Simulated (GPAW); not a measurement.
**GaN (P6_3mc): changed settings of a GW run in GPAW**

A base run on GaN (P6_3mc), then changed inputs.

Calculated with GPAW 26.7.0; PBE and many-body steps on it, plane waves.

The database entry behind the starting cell differs from later determinations by our own check (about 0.3 % short, ideal inner coordinate), so it need not match the best structure at ambient conditions.

### Step 1. Set-up

Symmetry: P6_3mc, No. 186, hexagonal system. The conventional cell has a = 3.180 Å, b = 3.180 Å, c = 5.166 Å, α = 90.00°, β = 90.00°, γ = 120.00°. Ga has 4 N at 1.94 to 1.95 Å nearest. Nearest to N lie 4 Ga at 1.94 to 1.95 Å. Farther neighbours and most contacts between anions are not listed.

Structure file:

```
Ga N
1.0
     3.18000    0.00000    0.00000
    -1.59000    2.75396    0.00000
     0.00000    0.00000    5.16600
Ga N
2 2
Direct
  0.33333 0.66667 0.00000
  0.66667 0.33333 0.50000
  0.33333 0.66667 0.37500
  0.66667 0.33333 0.87500
```

The cell and positions come from the Crystallography Open Database and are kept as given unless a step says otherwise.

### Step 2. Base

This step: GPAW 26.7.0; G0W0 on PBE, plane waves, PAW.

Now the one-shot GW correction: screening in the RPA, then the self-energy of the levels asked for.

run.py reads:

```python
import json
import numpy as np
from gpaw.mpi import world
from gpaw.response.g0w0 import G0W0

gw = G0W0('full.gpw',
    filename='gw',
    kpts=[0],
    bands=(6, 10),
    ecut=80,
    nbands=73,
    integrate_gamma='WS',
    ppa=True)
gw.calculate()
res = {mode: {k: v for k, v in r.items() if k != 'sigma_eskwn'}
       for mode, r in gw.all_results.items()}

if world.rank == 0:
    with open('result.json', 'w') as f:
        json.dump(res, f, default=lambda x: x.tolist())
```

On the command line:

```
$ mpirun -n 4 gpaw python run.py
```

Numbers of over 12 decimals in the logs are rounded to 6 here.

The program printed:

```text
Using integrator: PointIntegrator
FrequencyGridDescriptor(from 0.000+0.000j to 0.000+27.211j eV, 2 points)
Nonperiodic BCs:  [False False False]
Using integrator: PointIntegrator
FrequencyGridDescriptor(from 0.000+0.000j to 0.000+27.211j eV, 2 points)
Nonperiodic BCs:  [False False False]
  ___  _ _ _
 |   || | | |
 | | || | | |
 |__ ||_____|
 |___|

BZ k-points: Symmetries present (total): 6

  [... matrices ...]
36 k-points: 3 x 3 x 4 Monkhorst-Pack grid + [0.000000,0.000000,1/8]
10 k-points in the irreducible part of the Brillouin zone
       k-points in crystal coordinates                weights
   0:     0.00000000    0.00000000    0.00000000          1/36
   1:     0.00000000    0.00000000    0.25000000          2/36
   2:     0.00000000    0.00000000    0.50000000          1/36
   3:     0.33333333    0.00000000   -0.25000000          6/36
   4:     0.33333333    0.00000000    0.00000000          6/36
   5:     0.33333333    0.00000000    0.25000000          6/36
   6:     0.33333333    0.00000000    0.50000000          6/36
   7:     0.33333333    0.33333333    0.00000000          2/36
   8:     0.33333333    0.33333333    0.25000000          4/36
   9:     0.33333333    0.33333333    0.50000000          2/36

Distributing spins, k-points and bands (1 x 1 x 4) over 4 processes
Number of blocks: 1

Quasi particle states:
k-points (IBZ indices): [0]
Band range: (6, 10)
  [... matrices ...]
Computational parameters:
Plane wave cut-off: 80 eV
Number of bands: 73
Coulomb cutoff: None
Broadening: 0.1 eV

fxc modes: GW
Kernel: RPA
Using Godby-Needs plasmon-pole approximation:
  Fitting energy: i*E0, E0 = 1.000 Hartree
Summing all q:

Calculating screened Coulomb potential
No Coulomb truncation
FrequencyGridDescriptor(from 0.000+0.000j to 0.000+27.211j eV, 2 points)
Removing empty qpoint cache files...

Calculating chi0 body with:
    Ground state adapter containing:
    Number of spins: 1
    Number of kpoints: 36
    Number of irreducible kpoints: 10
    Number of completely occupied states: 8
    Number of partially occupied states: 8
    Occupied states memory: 1.1865234375 M / cpu

    Linear response parametrization:
    q_c: [0.0, 0.0, 0.0]
    Number of frequency points: 2
    Planewave cutoff: 80.0
    Number of bands: 73
    Number of planewaves: 73
    Broadening (eta): 1e-06
    comm.size: 4
    kncomm.size: 4
    blockcomm.size: 1

    Memory estimate of potentially large arrays:
        chi0_wGG: 0.162628 M / cpu
Integrating chi0 body.

Symmetries of q_c:
    Direct symmetries (Uq -> q): 6
    Indirect symmetries (TUq -> q): 6
In total 12 allowed symmetries.

  [... matrices ...]
10 groups of equivalent kpoints. 72.222222% reduction.

Integral kind: response function
Integrating chi0 head and wings.

Symmetries of q_c:
    Direct symmetries (Uq -> q): 6
    Indirect symmetries (TUq -> q): 6
In total 12 allowed symmetries.

  [... matrices ...]
10 groups of equivalent kpoints. 72.222222% reduction.

Integral kind: response function wings

Calculating chi0 body with:
    Ground state adapter containing:
    Number of spins: 1
    Number of kpoints: 36
    Number of irreducible kpoints: 10
    Number of completely occupied states: 8
    Number of partially occupied states: 8
    Occupied states memory: 1.1865234375 M / cpu

[... the further q-points ...]

Results:
f:      Occupation numbers
eps:     KS-eigenvalues [eV]
vxc:     KS vxc [eV]
exx:     Exact exchange [eV]
sigma:   Self-energies [eV]
dsigma:  Self-energy derivatives
Z:       Renormalization factors
qp:      QP-energies [eV]

k-point 0 (0): (0.000, 0.000, 0.000)                GW
band       f     eps     vxc     exx   sigma  dsigma       Z      qp
                                                                   GW
   6   1.000   6.574 -19.044 -22.780   3.419  -0.271   0.787   6.324
   7   1.000   6.574 -19.044 -22.780   3.419  -0.271   0.787   6.324
   8   0.000   8.624 -15.767 -11.194  -3.262  -0.223   0.817   9.696
   9   0.000  10.965 -15.203  -9.789  -3.927  -0.215   0.823  12.189
```

Elapsed: 12 s, on 4 MPI ranks of Arm Neoverse V1, shared host; peak memory 0.95 GiB; 48 s of CPU time.

This step gave:

```
G0W0 gap on the points computed              : 3.372 eV
least direct G0W0 gap on the computed points : 3.372 eV
Z at the valence top                         : 0.7867
Z at the conduction bottom                   : 0.8174
starting gap on the mesh                     : 2.050 eV
k of the valence top                         : 0, 0, 0
k of the conduction bottom                   : 0, 0, 0
```

The gap on the mesh goes from 2.05 eV to 3.37 eV, a correction of +1.32 eV.

### Step 3. Treatment of q = 0

run.py: that of step 2 with these lines changed.

```diff
@@ -11,3 +11,3 @@
     nbands=73,
-    integrate_gamma='WS',
+    integrate_gamma='sphere',
     ppa=True)
```

On the command line:

```
$ mpirun -n 4 gpaw python run.py
```

The program printed:

```text
Using integrator: PointIntegrator
FrequencyGridDescriptor(from 0.000+0.000j to 0.000+27.211j eV, 2 points)
Nonperiodic BCs:  [False False False]
Using integrator: PointIntegrator
FrequencyGridDescriptor(from 0.000+0.000j to 0.000+27.211j eV, 2 points)
Nonperiodic BCs:  [False False False]
  ___  _ _ _
 |   || | | |
 | | || | | |
 |__ ||_____|
 |___|

BZ k-points: Symmetries present (total): 6

  [... matrices ...]
36 k-points: 3 x 3 x 4 Monkhorst-Pack grid + [0.000000,0.000000,1/8]
10 k-points in the irreducible part of the Brillouin zone
       k-points in crystal coordinates                weights
   0:     0.00000000    0.00000000    0.00000000          1/36
   1:     0.00000000    0.00000000    0.25000000          2/36
   2:     0.00000000    0.00000000    0.50000000          1/36
[...]
8:     0.33333333    0.33333333    0.25000000          4/36
   9:     0.33333333    0.33333333    0.50000000          2/36

Distributing spins, k-points and bands (1 x 1 x 4) over 4 processes
Number of blocks: 1

Quasi particle states:
k-points (IBZ indices): [0]
Band range: (6, 10)
  [... matrices ...]
Computational parameters:
Plane wave cut-off: 80 eV
Number of bands: 73
Coulomb cutoff: None
Broadening: 0.1 eV

fxc modes: GW
Kernel: RPA
Using Godby-Needs plasmon-pole approximation:
  Fitting energy: i*E0, E0 = 1.000 Hartree
Summing all q:

Calculating screened Coulomb potential
No Coulomb truncation
FrequencyGridDescriptor(from 0.000+0.000j to 0.000+27.211j eV, 2 points)
Removing empty qpoint cache files...

Calculating chi0 body with:
    Ground state adapter containing:
    Number of spins: 1
    Number of kpoints: 36
    Number of irreducible kpoints: 10
    Number of completely occupied states: 8
    Number of partially occupied states: 8
    Occupied states memory: 1.1865234375 M / cpu

    Linear response parametrization:
    q_c: [0.0, 0.0, 0.0]
    Number of frequency points: 2
    Planewave cutoff: 80.0
    Number of bands: 73
    Number of planewaves: 73
    Broadening (eta): 1e-06
    comm.size: 4
    kncomm.size: 4
    blockcomm.size: 1

    Memory estimate of potentially large arrays:
        chi0_wGG: 0.162628 M / cpu
Integrating chi0 body.

Symmetries of q_c:
    Direct symmetries (Uq -> q): 6
    Indirect symmetries (TUq -> q): 6
In total 12 allowed symmetries.

  [... matrices ...]
10 groups of equivalent kpoints. 72.222222% reduction.

Integral kind: response function
Integrating chi0 head and wings.

Symmetries of q_c:
    Direct symmetries (Uq -> q): 6
    Indirect symmetries (TUq -> q): 6
In total 12 allowed symmetries.

  [... matrices ...]
10 groups of equivalent kpoints. 72.222222% reduction.

Integral kind: response function wings

Calculating chi0 body with:
    Ground state adapter containing:
    Number of spins: 1
    Number of kpoints: 36
    Number of irreducible kpoints: 10
    Number of completely occupied states: 8
    Number of partially occupied states: 8
    Occupied states memory: 1.1865234375 M / cpu

[... the further q-points ...]

Results:
f:      Occupation numbers
eps:     KS-eigenvalues [eV]
vxc:     KS vxc [eV]
exx:     Exact exchange [eV]
sigma:   Self-energies [eV]
dsigma:  Self-energy derivatives
Z:       Renormalization factors
qp:      QP-energies [eV]

k-point 0 (0): (0.000, 0.000, 0.000)                GW
band       f     eps     vxc     exx   sigma  dsigma       Z      qp
                                                                   GW
   6   1.000   6.574 -19.044 -22.780   3.781  -0.287   0.777   6.609
   7   1.000   6.574 -19.044 -22.780   3.781  -0.287   0.777   6.609
   8   0.000   8.624 -15.767 -11.194  -3.498  -0.237   0.808   9.493
   9   0.000  10.965 -15.203  -9.789  -4.292  -0.231   0.812  11.876
```

It took 11 s on 4 MPI ranks; peak memory 0.94 GiB; 44 s of CPU time.

This step gave:

```
G0W0 gap on the points computed              : 2.883 eV
least direct G0W0 gap on the computed points : 2.883 eV
Z at the valence top                         : 0.7772
Z at the conduction bottom                   : 0.8082
starting gap on the mesh                     : 2.050 eV
k of the valence top                         : 0, 0, 0
k of the conduction bottom                   : 0, 0, 0
```

Against G0W0 in GPAW (3×3×4 mesh, 73 bands, screening to 80 eV, Godby-Needs plasmon pole), the gap moves by −0.488 eV.

### Step 4. Low response cutoff

run.py: that of step 3 with these lines changed.

```diff
@@ -9,5 +9,5 @@
     bands=(6, 10),
-    ecut=80,
+    ecut=30,
     nbands=73,
-    integrate_gamma='sphere',
+    integrate_gamma='WS',
     ppa=True)
```

On the command line:

```
$ mpirun -n 4 gpaw python run.py
```

The program printed:

```text
Using integrator: PointIntegrator
FrequencyGridDescriptor(from 0.000+0.000j to 0.000+27.211j eV, 2 points)
Nonperiodic BCs:  [False False False]
Using integrator: PointIntegrator
FrequencyGridDescriptor(from 0.000+0.000j to 0.000+27.211j eV, 2 points)
Nonperiodic BCs:  [False False False]
  ___  _ _ _
 |   || | | |
 | | || | | |
 |__ ||_____|
 |___|

BZ k-points: Symmetries present (total): 6

  [... matrices ...]
36 k-points: 3 x 3 x 4 Monkhorst-Pack grid + [0.000000,0.000000,1/8]
10 k-points in the irreducible part of the Brillouin zone
       k-points in crystal coordinates                weights
   0:     0.00000000    0.00000000    0.00000000          1/36
   1:     0.00000000    0.00000000    0.25000000          2/36
   2:     0.00000000    0.00000000    0.50000000          1/36
[...]
8:     0.33333333    0.33333333    0.25000000          4/36
   9:     0.33333333    0.33333333    0.50000000          2/36

Distributing spins, k-points and bands (1 x 1 x 4) over 4 processes
Number of blocks: 1

Quasi particle states:
k-points (IBZ indices): [0]
Band range: (6, 10)
  [... matrices ...]
Computational parameters:
Plane wave cut-off: 30 eV
Number of bands: 73
Coulomb cutoff: None
Broadening: 0.1 eV

fxc modes: GW
Kernel: RPA
Using Godby-Needs plasmon-pole approximation:
  Fitting energy: i*E0, E0 = 1.000 Hartree
Summing all q:

Calculating screened Coulomb potential
No Coulomb truncation
FrequencyGridDescriptor(from 0.000+0.000j to 0.000+27.211j eV, 2 points)
Removing empty qpoint cache files...

Calculating chi0 body with:
    Ground state adapter containing:
    Number of spins: 1
    Number of kpoints: 36
    Number of irreducible kpoints: 10
    Number of completely occupied states: 8
    Number of partially occupied states: 8
    Occupied states memory: 1.1865234375 M / cpu

    Linear response parametrization:
    q_c: [0.0, 0.0, 0.0]
    Number of frequency points: 2
    Planewave cutoff: 30.0
    Number of bands: 73
    Number of planewaves: 23
    Broadening (eta): 1e-06
    comm.size: 4
    kncomm.size: 4
    blockcomm.size: 1

    Memory estimate of potentially large arrays:
        chi0_wGG: 0.016144 M / cpu
Integrating chi0 body.

Symmetries of q_c:
    Direct symmetries (Uq -> q): 6
    Indirect symmetries (TUq -> q): 6
In total 12 allowed symmetries.

  [... matrices ...]
10 groups of equivalent kpoints. 72.222222% reduction.

Integral kind: response function
Integrating chi0 head and wings.

Symmetries of q_c:
    Direct symmetries (Uq -> q): 6
    Indirect symmetries (TUq -> q): 6
In total 12 allowed symmetries.

  [... matrices ...]
10 groups of equivalent kpoints. 72.222222% reduction.

Integral kind: response function wings

Calculating chi0 body with:
    Ground state adapter containing:
    Number of spins: 1
    Number of kpoints: 36
    Number of irreducible kpoints: 10
    Number of completely occupied states: 8
    Number of partially occupied states: 8
    Occupied states memory: 1.1865234375 M / cpu

[... the further q-points ...]

Results:
f:      Occupation numbers
eps:     KS-eigenvalues [eV]
vxc:     KS vxc [eV]
exx:     Exact exchange [eV]
sigma:   Self-energies [eV]
dsigma:  Self-energy derivatives
Z:       Renormalization factors
qp:      QP-energies [eV]

k-point 0 (0): (0.000, 0.000, 0.000)                GW
band       f     eps     vxc     exx   sigma  dsigma       Z      qp
                                                                   GW
   6   1.000   6.574 -19.044 -22.780   3.591  -0.247   0.802   6.458
   7   1.000   6.574 -19.044 -22.780   3.591  -0.247   0.802   6.457
   8   0.000   8.624 -15.767 -11.194  -3.526  -0.206   0.829   9.492
   9   0.000  10.965 -15.203  -9.789  -4.006  -0.205   0.830  12.133
```

The job ended after 12 s (4 MPI ranks; peak memory 0.94 GiB; 46 s of CPU time).

This step gave:

```yaml
g0w0_gap_on_the_points_computed: 3.034 eV
least_direct_g0w0_gap_on_the_computed_points: 3.034 eV
z_at_the_valence_top: 0.8022
z_at_the_conduction_bottom: 0.8290
starting_gap_on_the_mesh: 2.050 eV
k_of_the_valence_top: 0, 0, 0
k_of_the_conduction_bottom: 0, 0, 0
```

### Step 5. Fit frequency of the plasmon pole

run.py: that of step 4 with these lines changed.

```diff
@@ -9,6 +9,7 @@
     bands=(6, 10),
-    ecut=30,
+    ecut=80,
     nbands=73,
     integrate_gamma='WS',
-    ppa=True)
+    ppa=True,
+    E0=15.0)
 gw.calculate()
```

On the command line:

```
$ mpirun -n 4 gpaw python run.py
```

The program printed:

```text
Using integrator: PointIntegrator
FrequencyGridDescriptor(from 0.000+0.000j to 0.000+15.000j eV, 2 points)
Nonperiodic BCs:  [False False False]
Using integrator: PointIntegrator
FrequencyGridDescriptor(from 0.000+0.000j to 0.000+15.000j eV, 2 points)
Nonperiodic BCs:  [False False False]
  ___  _ _ _
 |   || | | |
 | | || | | |
 |__ ||_____|
 |___|

BZ k-points: Symmetries present (total): 6

  [... matrices ...]
36 k-points: 3 x 3 x 4 Monkhorst-Pack grid + [0.000000,0.000000,1/8]
10 k-points in the irreducible part of the Brillouin zone
[...]
Results:
f:      Occupation numbers
eps:     KS-eigenvalues [eV]
vxc:     KS vxc [eV]
exx:     Exact exchange [eV]
sigma:   Self-energies [eV]
dsigma:  Self-energy derivatives
Z:       Renormalization factors
qp:      QP-energies [eV]

k-point 0 (0): (0.000, 0.000, 0.000)                GW
band       f     eps     vxc     exx   sigma  dsigma       Z      qp
                                                                   GW
   6   1.000   6.574 -19.044 -22.780   3.465  -0.289   0.776   6.363
   7   1.000   6.574 -19.044 -22.780   3.465  -0.289   0.776   6.363
   8   0.000   8.624 -15.767 -11.194  -3.227  -0.238   0.808   9.712
   9   0.000  10.965 -15.203  -9.789  -3.880  -0.228   0.814  12.214
```

Wall time 12 s (4 MPI ranks); peak memory 0.95 GiB.

Numbers from this step:

```yaml
g0w0_gap_on_the_points_computed: 3.348 eV
least_direct_g0w0_gap_on_the_computed_points: 3.348 eV
starting_gap_on_the_mesh: 2.050 eV
k_of_the_valence_top: 0, 0, 0
k_of_the_conduction_bottom: 0, 0, 0
```

Against G0W0 in GPAW (3×3×4 mesh, 73 bands, screening to 80 eV, Godby-Needs plasmon pole), the gap moves by −0.023 eV.

(Continued in part 2 of 2.)

[Paths, hosts, dates, memory and timing lines, banners, echoed tables and standing remarks are left out of the program output.]

[Logs are printed without paths, hosts, clocks, repeated set-up lines and the standing remarks that a program may print on its own settings, such as how far it seeks lower states.]

[Runs of the session that timed out or met a known fault of the program may be left out.]

[Hosts, paths, dates, database ids (printed as entryN), source tags and the programs' standing remarks are cut or masked in the printed files.]
